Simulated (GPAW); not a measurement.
```
Optical response of SrCl2
1.0
     0.00000    3.48835    3.48835
     3.48835    0.00000    3.48835
     3.48835    3.48835    0.00000
Sr Cl
1 2
Direct
  0.00000 0.00000 0.00000
  0.75000 0.75000 0.75000
  0.25000 0.25000 0.25000
# method: DFT, LDA, plane-wave PAW (GPAW data sets), scalar-relativistic, RPA, optical limit (and 2 further levels or steps)
# program: GPAW 26.7.0
# settings of one run: response mesh 16×16×16, line width 0.2 eV, local field cutoff 30 eV, cutoff 500 eV, RPA kernel
# cost: 3 runs, 8 min in all on 1 thread of Arm Neoverse V2, shared host (the runs of this entry)
# notes: Excitons and phonon-assisted transitions are missing; LDA gaps are as a rule too small, which pulls the onset down and ε∞ up. Distinct maxima of Im ε, read by a parabola through the highest points, lie at 7.47 eV (4.9), 9.36 eV (3.0) and 16.23 eV (1.3).
# electronic dielectric constant ε∞, mean over x, y and z (by symmetry where fewer were run) (RPA): 2.88
# main peak of Im epsilon, first axis: 7.47 eV
```

[Machine, clock and banner lines and Python warnings are left out of the logs.]

[Logs are printed without paths, hosts, clocks, repeated set-up lines and the standing remarks that a program may print on its own settings, such as how far it seeks lower states.]

[Hosts, paths, dates, database ids (printed as entryN), source tags and the programs' standing remarks are cut or masked in the printed files.]
